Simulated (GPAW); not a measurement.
Two runs for the O K edge of atom 2 in ZrO2 (Cubic zirconia, Fm-3m). Run A: GPAW, PBE, full core hole (charged cell), 18-atom cell with 6.2 Å between holes, 4×5×5 k points, dipole transitions, Gaussian full width 0.9 eV up to 4 eV, rising linearly to 3.5 eV at 25 eV. Run B differs in one choice.

Energy from the lowest empty level; intensity scaled to a mean of 1 over the first 20 eV:

```tsv
E (eV)	A	B
-2.0	0.00	0.00
-1.0	0.00	0.00
0.0	0.61	0.69
1.0	1.17	0.96
2.0	0.14	0.44
3.0	2.05	2.75
4.0	2.53	1.90
5.0	1.10	0.65
6.0	0.65	0.62
7.0	0.70	0.70
8.0	0.45	0.44
9.0	0.29	0.50
10.0	0.73	1.21
11.0	1.40	1.31
12.0	1.38	1.23
13.0	1.33	1.23
14.0	1.14	1.04
15.0	0.95	0.91
16.0	0.89	0.88
17.0	0.83	0.80
18.0	0.70	0.67
19.0	0.61	0.67
20.0	0.69	0.83
21.0	0.90	1.05
22.0	1.11	1.13
23.0	1.13	0.98
24.0	0.94	0.71
25.0	0.69	0.52
26.0	0.52	0.45
27.0	0.46	0.46
28.0	0.47	0.51
29.0	0.50	0.61
30.0	0.59	0.75
31.0	0.72	0.82
32.0	0.80	0.77
```

The database entry behind the starting cell differs from later determinations by our own check (about 0.5 % short), so it need not match the best structure at ambient conditions.

Question: What was changed?
a) the broadening
b) the volume of the cell
c) the size of the supercell
d) the k mesh of the spectrum

(b): run B changes the volume scale from 1 to 1.06. Against the first run the r.m.s. difference is 22 %. A shift of -0.2 eV leaves 14 %. The highest intensity below 16 eV goes from 3.6 eV (2.97) to 3.3 eV (2.94). Other settings could leave a like mark; this is the one that was changed.

What the underlying runs cost (GPAW, PBE, ZrO2, cutoff 500 eV), all on 4 MPI ranks of Intel Xeon Platinum 8559C (Emerald Rapids), shared host:

| run | atoms | k-mesh | spectrum's k-mesh | empty bands | core hole | wall time |
| --- | --- | --- | --- | --- | --- | --- |
| SCF | 3 | 8×8×8 | – | – | – | 5.6 s |
| core-level spectrum | 18 | 3×4×4 | 4×5×5 | 149 | FCH | 4 min |
| core-level spectrum | 18 | 3×4×4 | 4×5×5 | 156 | FCH | 6.2 min |

[Banner, clock and machine lines of the logs are left out without a mark of their own.]

[Logs are printed without paths, hosts, clocks, repeated set-up lines and the standing remarks that a program may print on its own settings, such as how far it seeks lower states.]

[Hosts, paths, dates, database ids (printed as entryN), source tags and the programs' standing remarks are cut or masked in the printed files.]

[Lists of maxima count a maximum above −3 eV only where it reaches 4 % of the highest in the window and stands out from its surroundings by 2 % of it (1.5 % where it reaches 55 %); shoulders and weaker maxima are passed over, and of the rest the first, up to two pre-edge ones and the few strongest are named.]
